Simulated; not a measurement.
# Nb_Mg in MgF2 (P4_2/mnm), charge +2, part 2 of 2

One charge state (+2) of a substitutional impurity in MgF2 (P4_2/mnm), run in a cell of 72 host atoms with 1 Mg taken out and 1 Nb put in.

Plane-wave PAW DFT, PBEsol; relaxation and single points of a defect supercell at fixed charge in a uniform background.

So far: The structure; Relaxing the atoms, PBEsol.

**3. Single point on the relaxed structure**

Level of this step: plane-wave PAW DFT, PBEsol; single point of a charged defect supercell on the structure relaxed with PBEsol; PAW set soft_1.

The relaxed structure is kept and the sampling changed to a 2×2×2 shifted mesh. This run also reports how far each state near the gap is spread, and the spin density at the nuclei.

The sampling is now a 2×2×2 shifted mesh.

Contents of qp2_M1.point/input.yaml:

```yaml
crystal:
  checkpoint: "../qp2_M1.relax.run"
  host: checkpoint
total_charge: 2
basis:
  ecutwfc: 420
  xc_grid: 2
hamiltonian:
  xc: pbesol
  pseudopotentials: { kind: paw, paw: { folder: soft_1 }, xc_functional: pbe }
kpoints:
  mp_grid: { grid: [2, 2, 2], shift: [0.5, 0.5, 0.5] }
magnetization:
  spin_polarized: true
  initial_magnetization: 1
  spin_locking: { lock_magnetization: hard }
scf:
  occupations: { method: fermi_dirac, width: 0.01 }
  max_iter: 100
output:
  forces: true
  eigenvalues: true
  charged_corrections:
    epsilon: [2.03, 2.03, 2.06]
    static_epsilon: [5.73, 5.73, 4.84]
    defect_position: [0.5, 0.5, 0.666667]
  eigenstates: { localisation: true }
  populations: true
  efg: {}
checkpoint:
  read: "../qp2_M1.relax.run"
  write: "../qp2_M1.point.run"
  compress: false
  write_wavefunctions: false
  write_every: 100000
```

Started as:

```
$ dft run input.yaml --threads 4 --pin off --max-ram 15073MiB --backend cpu --events-out ev --progress --plain --runs-dir out
```

Numbers of over 12 decimals in the logs are rounded to 6 here.

What it wrote:

```text
[...]
crystal.checkpoint: the structure is that of <dir>, a `relax` run, at its step 5: its result, under pbesol at a charge of 2 e; 72 atoms read, 1 with a starting moment; crystal.structure_sha256 for this input is
Nb: output.efg is read without spin–orbit coupling, which moves field gradients at and beside such atoms by some per cent and up to a factor of two; PAW files take it under magnetization.noncollinear and magnetization.spin_orbit
[...]
Crystal: 72 atoms, lattice volume = 791.292 Å³
Basis set: ecut = 420 eV, 15483 PW (Γ), exchange–correlation on 128×128×128 points (8 copies of the dense FFT grid, shifted against one another)
Bands: 361, of which v1, the nominal top of the filled ones, is band 289 counted from 1 (288 counted from 0)
Symmetry: 1 space group operations
[...]
k-points: 4 of 8 (time reversal used)
[...]
Stability of the state it starts from, as read at its close in the collinear treatment: not read negative (Ritz values of 1 − χ₀K, real part plus size of imaginary part, from 0.99 to 1.3, by its mixing steps under no symmetry); [...]
Starting moments: Σ|m| = 1 μB on 1 of 72 sites; this step starts from the density that it was given
[...]
iter 1 solved again at ethr=2.38e-8 eV; its pass at ethr=3.10e-3 eV (dr2=1.38e-4 eV) is discarded
[...]
SCF iter   3: F=-87023.025208 eV  HF=-87023.025208 eV  |F-HF|=1.40e-8  |Δ(HF+E_count)|=   9.27e-7  Δρ=1.44e-6 (↑1.44e-6 ↓1.25e-6)  dr2=2.17e-8  dr2_m=8.39e-10  M=1.000 μB ∫|m|=1.088 μB  ethr=1.73e-11  ⟨swp⟩=4.5  Hψ=10478  notcnv=0
SCF 1 converged in 3 iterations: F = -87023.025208 eV  dr2 = 2.17e-8
[...]
SCF converged after 3 iterations
Magnetization: 1.0000 μB (289.0000 up, 288.0000 down)
Absolute magnetization: 1.0917 μB (∫|ρ↑−ρ↓|, with the PAW one-centre terms)
[...]
Per-site moments (μB) at R_I (Å): [(-1.7977937083750685e-7, 0.818779), (1.6903995553311452e-7, 0.812439), (5.6126041458898635e-5, 0.816195), [... 69 left out ...]
Free energy (F): -87023.025208 eV
[...]
Internal energy: -87023.025208 eV  (E = F + TS)
E sigma→0 (E₀):  -87023.025208 eV
Fermi energy:    5.973714 (↑ 5.973714, ↓ 4.578826) eV
[...]
--- Forces (eV/Å), atoms counted from 1 ---
  atom   1  Mg    -0.00003215     0.00050990    -0.00097114
  atom   2  Mg     0.00021638     0.00000071    -0.00635659
  [... 12 atoms left out ...]
  atom  15  F     -0.01198913    -0.01244115     0.00079295
  [... 12 atoms left out ...]
  atom  28  F      0.00229887    -0.00412007     0.00878555
  [... 4 atoms left out ...]
  atom  33  F      0.00046093    -0.00057854    -0.00009980
  atom  34  F      0.00386806    -0.00330350    -0.00802250
  [... 13 atoms left out ...]
  atom  48  F     -0.00385159     0.00303474     0.00792801
  [... 5 atoms left out ...]
  atom  54  F     -0.00267750     0.00253822    -0.00828874
  [... 1 atom left out ...]
  atom  56  Mg    -0.00061591     0.00065142    -0.00126328
  [... 5 atoms left out ...]
  atom  62  Mg     0.00086394    -0.00028024     0.00233941
  [... 5 atoms left out ...]
  atom  68  Nb    -0.00020351     0.00111032    -0.00034160
  [... 2 atoms left out ...]
  atom  71  F      0.01201492     0.01155088     0.00117461
  [... 1 atom left out ...]
  max |Σ_I F_I| component: 1.59e-5 eV/Å
--- PAW observables at the nuclei: V_zz in 10²¹ V/m², potentials from the cell's mean, atoms counted from 1 ---
  [... 28 lines on atoms farther from the defect left out ...]
  atom  15  F  V_zz =    +4.036835   η = 0.9198   by run symmetry: allowed
            electrostatic potential = -733.519620 V   contact ρ = 3116.483305 e/Å³   contact ρ_s (e/Å³): all electrons -0.011434, valence -0.032463
  [... 24 lines on atoms farther from the defect left out ...]
  atom  28  F  V_zz =    +5.200275   η = 0.3688   by run symmetry: allowed
[...]
atom  33  F  V_zz =    -4.225398   η = 0.3103   by run symmetry: allowed
[...]
atom  34  F  V_zz =    +5.200367   η = 0.3676   by run symmetry: allowed
[...]
atom  48  F  V_zz =    +5.199029   η = 0.3682   by run symmetry: allowed
[...]
atom  54  F  V_zz =    +5.199651   η = 0.3676   by run symmetry: allowed
[...]
atom  56  Mg V_zz =    -0.680268   η = 0.9672   by run symmetry: allowed
[...]
atom  62  Mg V_zz =    -0.680542   η = 0.9663   by run symmetry: allowed
[...]
atom  68  Nb V_zz =   +10.200536   η = 0.6943   by run symmetry: allowed
[...]
atom  71  F  V_zz =    +4.042325   η = 0.9197   by run symmetry: allowed
[...]
F Makov-Payne    = n/a  (the rows are of the electrons' constant alone; dft place-levels tells what screens the charge)
[...]
--- Band table (eV; the first three rows and the last of 8) ---
[...]
[... further k-points left out ...]
--- Löwdin populations: 72 sites ---
  site symbol       q [e]    m [muB]
     0     Mg      8.3402     0.0000
     1     Mg      8.3388     0.0000
  [... 12 atoms left out ...]
    14      F      7.4635    -0.0109
  [... 12 atoms left out ...]
    27      F      7.5287     0.0203
  [... 4 atoms left out ...]
    32      F      7.7698     0.0009
    33      F      7.5286     0.0203
  [... 13 atoms left out ...]
    47      F      7.5286     0.0203
  [... 5 atoms left out ...]
    53      F      7.5286     0.0203
  [... 1 atom left out ...]
    55     Mg      8.3398     0.0052
  [... 5 atoms left out ...]
    61     Mg      8.3398     0.0052
  [... 5 atoms left out ...]
    67     Nb     11.2905     0.9004
  [... 2 atoms left out ...]
    70      F      7.4638    -0.0109
  [... 1 atom left out ...]
  spilling = 0.004202 (of n_electrons = 577.000000)
```

Elapsed: 1.7 min, on 4 threads of Intel Xeon 6975P-C (Granite Rapids), shared host; peak memory 5.4 GiB; 6.3 min of CPU time.

Under PBEsol at a 2×2×2 shifted mesh the largest force component on this structure is 0.01 eV/Å.

States next to the filling edge at the first k-point, on the run's own zero (eigenstates.tsv). The participation number counts the atoms that a state is spread over, of 72; bands count from 0.

| spin | band | energy (eV) | occupation | participation | largest share on | share |
| --- | --- | --- | --- | --- | --- | --- |
| down | 282 | 2.245 | 1.00 | 12.8 | F24 | 0.16 |
| down | 283 | 2.263 | 1.00 | 15.2 | F40 | 0.15 |
| down | 284 | 2.289 | 1.00 | 30.9 | F69 | 0.05 |
| down | 285 | 2.338 | 1.00 | 18.0 | F6 | 0.10 |
| down | 286 | 2.394 | 1.00 | 17.0 | F6 | 0.08 |
| down | 287 | 2.536 | 1.00 | 28.1 | F24 | 0.06 |
| down | 288 | 6.620 | 0.00 | 2.1 | Nb68 | 0.67 |
| down | 289 | 6.679 | 0.00 | 2.0 | Nb68 | 0.70 |
| down | 290 | 7.168 | 0.00 | 1.9 | Nb68 | 0.71 |
| down | 291 | 9.959 | 0.00 | 64.5 | Nb68 | 0.03 |
| down | 292 | 9.994 | 0.00 | 2.5 | Nb68 | 0.62 |
| up | 283 | 2.263 | 1.00 | 15.3 | F40 | 0.15 |
| up | 284 | 2.289 | 1.00 | 30.9 | F69 | 0.05 |
| up | 285 | 2.338 | 1.00 | 18.0 | F6 | 0.10 |
| up | 286 | 2.394 | 1.00 | 17.0 | F6 | 0.08 |
| up | 287 | 2.535 | 1.00 | 28.1 | F24 | 0.06 |
| up | 288 | 5.732 | 1.00 | 2.0 | Nb68 | 0.70 |
| up | 289 | 6.220 | 0.00 | 2.0 | Nb68 | 0.69 |
| up | 290 | 6.226 | 0.00 | 2.1 | Nb68 | 0.67 |
| up | 291 | 9.723 | 0.00 | 2.5 | Nb68 | 0.62 |
| up | 292 | 9.851 | 0.00 | 10.8 | Nb68 | 0.28 |
| up | 293 | 10.062 | 0.00 | 8.0 | Nb68 | 0.33 |

Under PBEsol at the first k-point of a 2×2×2 shifted mesh, the highest filled state is spin up, spread over 2 of 72 atoms, and the lowest empty one, 0.49 eV above it, is spin up, spread over 2 of 72 atoms.

Valence electrons by atom (Löwdin), nearest atoms first, with the excess over far atoms of the same element, which can also hold differences between inequivalent host sites (the log counts sites from 0):

| atom | distance from the centre (Å) | electrons | excess |
| --- | --- | --- | --- |
| Nb68 | 0.01 | 11.290 | - |
| F71 | 1.92 | 7.464 | -0.309 |
| F15 | 1.94 | 7.463 | -0.309 |
| F34 | 2.00 | 7.529 | -0.244 |
| F28 | 2.00 | 7.529 | -0.244 |
| F54 | 2.00 | 7.529 | -0.244 |
| F48 | 2.01 | 7.529 | -0.244 |
| Mg56 | 3.16 | 8.340 | 0.000 |

The largest moments in the atoms' spheres: Nb68 0.46, F48 0.02, F34 0.02, F54 0.02, F28 0.02, F15 -0.01 μB.

Isotropic hyperfine couplings from the contact spin densities (Fermi contact term with core polarisation, no dipolar part), the largest:

| atom | isotope | distance from the centre (Å) | contact spin density (e/Å³) | A (MHz) |
| --- | --- | --- | --- | --- |
| Nb68 | 93Nb | 0.01 | -1.21 | -196.2 |
| F15 | 19F | 1.94 | -0.0114 | -7.1 |
| F71 | 19F | 1.92 | -0.0114 | -7.1 |
| F54 | 19F | 2.00 | -0.00848 | -5.3 |
| F34 | 19F | 2.00 | -0.00847 | -5.3 |
| F48 | 19F | 2.01 | -0.00847 | -5.3 |
| F28 | 19F | 2.00 | -0.00846 | -5.3 |
| Mg56 | 25Mg | 3.16 | 0.0658 | -2.7 |
| Mg62 | 25Mg | 3.16 | 0.0658 | -2.7 |
| F22 | 19F | 4.78 | 0.00336 | 2.1 |

From the caveats of place-levels on the PBEsol run of this state at a 2×2×2 shifted mesh, each cut to its opening words:

- charge +2 (1 μB): it parts from the run at its places by a charge that spreads by about 1.9 Å along one vector (1.6 Å or more is wide), by its potential at epsilon [2.03, 2.03, [...]
- charge +2 (1 μB): its alignment with the host at atomic sites is doubtful: the mean over the far sites moves by +0.1339 eV from their farther parts to their nearer, more than [...]
- charge +2 (1 μB): its displacements don't fall off away from the defect: farther atoms stand 0.034 Å off the host's places
- charge +2 (1 μB): flagged: stability check not made

**4. Outcome**

| Property | Result |
| --- | --- |
| charge | +2 |
| total moment | 1.00 μB, locked in the input |
| energy gained in the first finished relaxation of this state as set up | 2.44 eV, from the randomly displaced start |
| largest displacement from the ideal sites | 0.15 Å |
| neighbours of Nb68 | F 1.93, F 1.93, F 2.00, F 2.00, F 2.00, F 2.00 Å |
| correction by place-levels, image charge and alignment (PBEsol) | 2.09 eV |
| move of Nb68 off its site | 0.00 Å |
| highest filled state at the first k-point | spin up, spread over 2 of 72 atoms |
| lowest empty state at the first k-point | 0.49 eV above it, spin up, spread over 2 of 72 atoms |
| largest contact hyperfine coupling | -196 MHz (93Nb, Nb68) |

In words: At charge +2 the cell relaxes by 2.44 eV from its start (a figure that depends in part on that start) in its first finished relaxation; after the last one (PBEsol) atoms stand up to 0.15 Å from the ideal sites; at the first k-point the highest filled state is spread over 2 of 72 atoms and the lowest empty one lies 0.49 eV above it. place-levels (PBEsol) holds charge +2 at 1 μB, and puts (+2/+1) at 3.04 eV above the valence top, with a gap of 6.89 eV. The energy fell by 2.443 eV from the randomly displaced start; against the sites as typed, Mg13 ends farthest off, by 0.15 Å, once the mean shift is taken out. Against a neutral run at the same places, place-levels reads the difference in charge as wide (1.93 Å where it is widest against the cell, wide from 1.61 Å); the carrier so read can be that of either run. Limits: PBEsol makes the gap too small and tends to spread out bound carriers.

[Logs are printed without paths, hosts, clocks, repeated set-up lines and the standing remarks that a program may print on its own settings, such as how far it seeks lower states.]

[Hosts, paths, dates, database ids (printed as entryN), source tags and the programs' standing remarks are cut or masked in the printed files.]

[A defect's name tells the site on which it was built; relaxed atoms can leave that site.]

[For some hosts the program warned that the k-mesh of the response run may be too coarse for force constants and the static dielectric constant; such warnings are not shown here.]
